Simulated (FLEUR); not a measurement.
# NiS: parallel and opposed starts

Does NiS prefer parallel or opposed moments?

Method: PBE with U = 6 eV on Ni d; all-electron FLAPW, Dirac cores, scalar-relativistic bands, in FLEUR MaX-R8.1.

## Step 1: The starting structure

Symmetry: P6_3/mmc, No. 194, hexagonal system. The conventional cell has a = 3.430 Å, b = 3.430 Å, c = 5.340 Å, α = 90.00°, β = 90.00°, γ = 120.00°. Ni has 6 S at 2.39 Å and 2 Ni at 2.67 Å nearest. Nearest to S lie 6 Ni at 2.39 Å. Farther neighbours and most contacts between anions are not listed.

## Step 2: Start 1: ferro ++

The parallel start is the test of whether parallel moments hold. The U counters the self-interaction that shrinks the moments of a localised shell.

inpgen writes inp.xml from crystal.txt; cutoffs, mixing, functional, smearing and local orbitals are then set in the file. The k list default-1 (kpts.xml, not shown) is a Γ-centred 8×8×4 mesh; where the ranks do not divide the number of points, some are split in two of half the weight.

Input file inp.xml:

```
<?xml version="1.0" encoding="UTF-8" standalone="no"?>
<fleurInput fleurInputVersion="0.39">
   <comment>
      NiS
   </comment>
   <calculationSetup>
      <cutoffs Kmax="4.31" Gmax="12.9" GmaxXC="12.9" numbands="0"/>
      <scfLoop itmax="120" minDistance="0.0001" maxIterBroyd="15" imix="Anderson" alpha="0.05" precondParam="0.0" spinf="2.0" sdNocoIR="T"/>
      <coreElectrons ctail="T" frcor="F" kcrel="0" coretail_lmax="0"/>
      <xcFunctional name="pbe" relativisticCorrections="F"/>
      <magnetism jspins="2"/>
      <soc l_soc="F" theta="0.0" phi="0.0" spav="F"/>
      <expertModes spex="0" secvar="F"/>
      <geometryOptimization l_f="F" forcealpha="1.0" forcemix="BFGS" epsdisp="0.00001" epsforce="0.00001"/>
      <ldaU l_linMix="F" mixParam="0.05" spinf="1.0"/>
   </calculationSetup>
   <cell>
      <bzIntegration valenceElectrons="48.0" mode="hist" fermiSmearingEnergy="0.00183747">
         <kPointListSelection listName="default-1"/>
         <xi:include xmlns:xi="http://www.w3.org/2001/XInclude" href="kpts.xml"> </xi:include>
      </bzIntegration>
      <xi:include xmlns:xi="http://www.w3.org/2001/XInclude" href="sym.xml"> </xi:include>
      <bulkLattice scale="1.0">
         <bravaisMatrix>
            <row-1>    6.4817606073968967     0.0000000000000000     0.0000000000000000</row-1>
            <row-2>   -3.2408803036889999     5.6133693472563166     0.0000000000000000</row-2>
            <row-3>    0.0000000000000000     0.0000000000000000    10.0911375053639993</row-3>
         </bravaisMatrix>
      </bulkLattice>
   </cell>
   <atomSpecies>
      <species name="Nickel (Ni2.000" element="Ni" atomicNumber="28">
         <mtSphere radius="2.46" gridPoints="813" logIncrement="0.015"/>
         <atomicCutoffs lmax="10" lnonsphr="8"/>
         <electronConfig flipSpins="F">
            <coreConfig>(1s1/2) (2s1/2) (2p1/2) (2p3/2)</coreConfig>
            <valenceConfig>(3s1/2) (3p1/2) (3p3/2) (4s1/2) (3d3/2) (3d5/2)</valenceConfig>
            <stateOccupation state="(3d3/2)" spinUp="2.0" spinDown="1.2"/>
            <stateOccupation state="(3d5/2)" spinUp="3.0" spinDown="1.8"/>
         </electronConfig>
         <energyParameters s="4" p="4" d="3" f="4"/>
         <ldaU l="2" U="6.0" J="0.0" l_amf="F"/>
         <lo type="SCLO" l="0" n="3" eDeriv="0"/>
         <lo type="SCLO" l="1" n="3" eDeriv="0"/>
      </species>
      <species name="Sulfur (S)" element="S" atomicNumber="16">
         <mtSphere radius="1.74" gridPoints="575" logIncrement="0.02"/>
         <atomicCutoffs lmax="6" lnonsphr="4"/>
         <electronConfig flipSpins="F">
            <coreConfig>(1s1/2) (2s1/2) (2p1/2) (2p3/2)</coreConfig>
            <valenceConfig>(3s1/2) (3p1/2) (3p3/2)</valenceConfig>
            <stateOccupation state="(3p1/2)" spinUp="0.666667" spinDown="0.666667"/>
            <stateOccupation state="(3p3/2)" spinUp="1.333333" spinDown="1.333333"/>
         </electronConfig>
         <energyParameters s="3" p="3" d="3" f="4"/>
      </species>
   </atomSpecies>
   <atomGroups>
      <atomGroup species="Nickel (Ni2.000">
         <relPos label="                   1">.0000000000 .0000000000 .0000000000</relPos>
         <relPos label="                   2">.0000000000 .0000000000 1.000/2.000</relPos>
         <force calculate="T" relaxXYZ="TTT"/>
      </atomGroup>
      <atomGroup species="Sulfur (S)">
         <relPos label="                   3">1.000/3.000 -1.000/3.000 1.000/4.000</relPos>
         <relPos label="                   4">-1.000/3.000 1.000/3.000 -1.000/4.000</relPos>
         <force calculate="T" relaxXYZ="TTT"/>
      </atomGroup>
   </atomGroups>
   <output dos="F" band="F" slice="F">
      <bandDOS minEnergy="-.5*Htr" maxEnergy="0.5*Htr" sigma="0.015" storeEVData="T"/>
      <plotting iplot="0" polar="F">
         <plot TwoD="T" vec1="  1.0  0.0  0.0" vec2="  0.0  1.0  0.0" vec3="  0.0  0.0  1.0" zero="  0.0  0.0  0.0" file="plot"/>
      </plotting>
      <moessbauerParams electricFieldGradient="F" isomerShift="F" coreHyperfine="F" valenceHyperfine="F"/>
   </output>
</fleurInput>
```

Input file crystal.txt:

```
NiS
&input film=F cartesian=F /
3.43000000001  0.00000000000  0.00000000000
-1.71500000000  2.97046713499  0.00000000000
0.00000000000  0.00000000000  5.34000000000
1.8897261246
1.0 1.0 1.0

4
28 0.00000000000  0.00000000000  0.00000000000 : 2.000
28 0.00000000000  0.00000000000  0.50000000000 : 2.000
16 0.33333333333  0.66666666667  0.25000000000
16 0.66666666667  0.33333333333  0.75000000000

&kpt div1=8 div2=8 div3=4 gamma=T /
```

On the command line:

```sh
OMP_NUM_THREADS=1 inpgen -f crystal.txt > inpgen.log  # inp.xml is then edited as shown
OMP_NUM_THREADS=1 mpirun -n 4 fleur_MPI > fleur.log
```

Log:

```text
Welcome to FLEUR        (www.flapw.de)
      MaX-Release 8.1          (www.max-centre.eu)

 ========== k-point set info ==========
 Selected k-point list: default-1
 k-point list type: mesh
 0 x 0 x 0
 Number of k points: 32

 ------------Calculation Setup---------------------------
 Number of MPI-tasks      :            4
 Number of PE/node        :            4
 Number of OMP-threads    :            1
 k-points in parallel     :            4
 pe's per k-point         :            1
 No of k-point loops      :            8
 Eigenvalue solver        :       lapack
 Number of basis functions:          547
 Approximate size of matrices (H+S) per k-point:         0.004 GB
 --------------------------------------------------------
 no density matrix found ... skipping LDA+U
 Reset of history
 Iteration:     1   Distance:      36.79289132 me/bohr^3
 Iteration:     2   Distance:      36.77910220 me/bohr^3
 Iteration:     3   Distance:      32.36232022 me/bohr^3
 Iteration:     4   Distance:      23.91326983 me/bohr^3
 Iteration:     5   Distance:      20.94380052 me/bohr^3
 Iteration:     6   Distance:      10.75993050 me/bohr^3
 Iteration:     7   Distance:      10.77954129 me/bohr^3
 Iteration:     8   Distance:       9.69208747 me/bohr^3
 Iteration:     9   Distance:       5.82187189 me/bohr^3
 Iteration:    10   Distance:       1.56271145 me/bohr^3
[... 13 iterations left out ...]
 Iteration:    24   Distance:       0.08376425 me/bohr^3
 Iteration:    25   Distance:       0.02941917 me/bohr^3
 Iteration:    26   Distance:       0.00712113 me/bohr^3
 Iteration:    27   Distance:       0.00584872 me/bohr^3
 Iteration:    28   Distance:       0.00134002 me/bohr^3
 Iteration:    29   Distance:       0.00070975 me/bohr^3
 Iteration:    30   Distance:       0.00023406 me/bohr^3
 Iteration:    31   Distance:       0.00020684 me/bohr^3
 Iteration:    32   Distance:       0.00012228 me/bohr^3
 Iteration:    33   Distance:       0.00004176 me/bohr^3

 ********************************************************************
 Run finished successfully
 Stop message:
   all done
 ********************************************************************

--- out.xml (last complete iteration) ---
<iteration numberForCurrentRun="   33" overallNumber="   33">
         [... left out ...]
         <bandgap value="0.1514212807" units="eV"/>
         <sumValenceSingleParticleEnergies value="-34.9283359009" units="Htr"/>
         <FermiEnergy value="0.3345892265" units="Htr"/>
         <valenceDensity>
            <mtCharges spin="1">
               <mtCharge atomType="1" total="9.4959222" s="1.2300095" p="3.2872278" d="4.9369868" f="0.0328067"/>
               <mtCharge atomType="2" total="1.6275234" s="0.5584355" p="1.0499003" d="0.0177313" f="0.0012313"/>
            </mtCharges>
            <mtCharges spin="2">
               <mtCharge atomType="1" total="7.8814030" s="1.2132833" p="3.2607486" d="3.3730276" f="0.0271651"/>
               <mtCharge atomType="2" total="1.4127766" s="0.5286044" p="0.8702286" d="0.0128549" f="0.0008939"/>
            </mtCharges>
            <spinDependentCharge spin="1" total="25.9928702" interstitial="3.7459791" mtSpheres="22.2468911"/>
            <spinDependentCharge spin="2" total="22.0071298" interstitial="3.4187708" mtSpheres="18.5883590"/>
            <totalCharge value="48.0000000000"/>
         </valenceDensity>
         [... left out ...]
         <allElectronCharges>
            <spinDependentCharge spin="1" total="45.9928702" interstitial="3.7474481" mtSpheres="42.2454221"/>
            <spinDependentCharge spin="2" total="42.0071298" interstitial="3.4202255" mtSpheres="38.5869042"/>
            <totalCharge value="87.9999999885"/>
         </allElectronCharges>
         <magneticMomentsInMTSpheres units="muBohr">
            <globalMagMoment atomType="1" vec="0.00000   0.00000   1.61452"/>
            <localMagMoment atomType="1" vec="0.00000   0.00000   1.61452"/>
            <globalMagMoment atomType="2" vec="0.00000   0.00000   0.21474"/>
            <localMagMoment atomType="2" vec="0.00000   0.00000   0.21474"/>
         </magneticMomentsInMTSpheres>
         <moessbauerParams unitsHFF="kG" unitsIS="e/bohr^3" unitsEFG="Htr/bohr^2">
         </moessbauerParams>
         <totalEnergy value="    -3839.8982320275" units="Htr">
            <sumOfEigenvalues value="    -2189.2901976444">
               <coreElectrons value="-2154.3618617434"/>
               <valenceElectrons value="-34.9283359009"/>
            </sumOfEigenvalues>
            <densityCoulombPotentialIntegral value="-5848.5903620810"/>
            <densityEffectivePotentialIntegral value="-6080.3835766738"/>
            <chargeDenXCDenIntegral value="-178.6850779726"/>
            <FockExchangeEnergyValence value="0.0000000000"/>
            <FockExchangeEnergyCore value="0.0000000000"/>
            <atomTypeDependentContributions atomType="1">
               <electronNucleiInteractionDifferentMTs value="3652.9795234929"/>
               <MadelungTerm value="-16.0757183740"/>
            </atomTypeDependentContributions>
            <atomTypeDependentContributions atomType="2">
               <electronNucleiInteractionDifferentMTs value="932.9601742498"/>
               <MadelungTerm value="-27.7076635901"/>
            </atomTypeDependentContributions>
            <dftUCorrection value="-1.7117276630"/>
            <tkbTimesEntropy value="0.0000874405"/>
            <freeEnergy value="-3839.8983194679"/>
            <extrapolationTo0K value="-3839.8982757477"/>
         </totalEnergy>
         <ldaUDensityMatrix>
            <densityMatrixFor spin="1" atomType="1" uIndex="1" l="2" U="6.00000000" J="0.00000000">
               (+0.98426,+0.00000) (+0.00000,+0.00000) (+0.00000,+0.00000) (+0.00000,+0.01986) (+0.00000,+0.00000)
               (+0.00000,+0.00000) (+0.99818,+0.00000) (+0.00000,+0.00000) (+0.00000,+0.00000) (+0.00000,-0.01986)
               (+0.00000,+0.00000) (+0.00000,+0.00000) (+0.97211,+0.00000) (+0.00000,+0.00000) (+0.00000,+0.00000)
               (+0.00000,-0.01986) (+0.00000,+0.00000) (+0.00000,+0.00000) (+0.99818,+0.00000) (+0.00000,+0.00000)
               (+0.00000,+0.00000) (+0.00000,+0.01986) (+0.00000,+0.00000) (+0.00000,+0.00000) (+0.98426,+0.00000)
            </densityMatrixFor>
            <densityMatrixFor spin="2" atomType="1" uIndex="1" l="2" U="6.00000000" J="0.00000000">
               (+0.71819,+0.00000) (+0.00000,+0.00000) (+0.00000,+0.00000) (+0.00000,-0.33672) (+0.00000,+0.00000)
               (+0.00000,+0.00000) (+0.48694,+0.00000) (+0.00000,+0.00000) (+0.00000,+0.00000) (+0.00000,+0.33672)
               (+0.00000,+0.00000) (+0.00000,+0.00000) (+0.96277,+0.00000) (+0.00000,+0.00000) (+0.00000,+0.00000)
               (+0.00000,+0.33672) (+0.00000,+0.00000) (+0.00000,+0.00000) (+0.48694,+0.00000) (+0.00000,+0.00000)
               (+0.00000,+0.00000) (+0.00000,-0.33672) (+0.00000,+0.00000) (+0.00000,+0.00000) (+0.71819,+0.00000)
            </densityMatrixFor>
         </ldaUDensityMatrix>
         <ldaUDensityMatrixConvergence>
            <distance spin="1" distance="0.000000"/>
            <distance spin="2" distance="0.000003"/>
         </ldaUDensityMatrixConvergence>
         <densityConvergence units="me/bohr^3">
            <chargeDensity spin="1" distance="0.0000118874"/>
            <chargeDensity spin="2" distance="0.0000397809"/>
            <overallChargeDensity distance="0.0000412730"/>
            <spinDensity distance="0.0000417636"/>
         </densityConvergence>
      </iteration>
```

The job ended after 58 s (4 MPI ranks of Intel Xeon Platinum 8488C (Sapphire Rapids), shared host; peak memory 0.31 GiB; 3.8 min of CPU time).

Spin moment in the muffin-tin sphere by atom:

```
atom  spin moment in the muffin-tin sphere (μB)
 Ni1                                       1.61
 Ni2                                       1.61
  S3                                       0.21
  S4                                       0.21
```

Numbers from this step:

```yaml
free_energy: -104488.9563 eV
program_s_band_gap_on_this_mesh_in_a_metal_only_a_level_spacing: 0.1514 eV
magnetization: 3.986 μB
final_state: ferromagnetic
```

After 33 cycles the largest moment stands at 1.61 μB.

(Continued in part 2 of 3.)

[Logs and program files are shortened in this print: banners, set-up blocks, solver, clock and traceback lines can be left out without a mark of their own.]

[Logs are printed without paths, hosts, clocks, repeated set-up lines and the standing remarks that a program may print on its own settings, such as how far it seeks lower states.]

[Hosts, paths, dates, database ids (printed as entryN), source tags and the programs' standing remarks are cut or masked in the printed files.]

[Where a cell is said to come from a database of computed structures, the database is the Materials Project.]
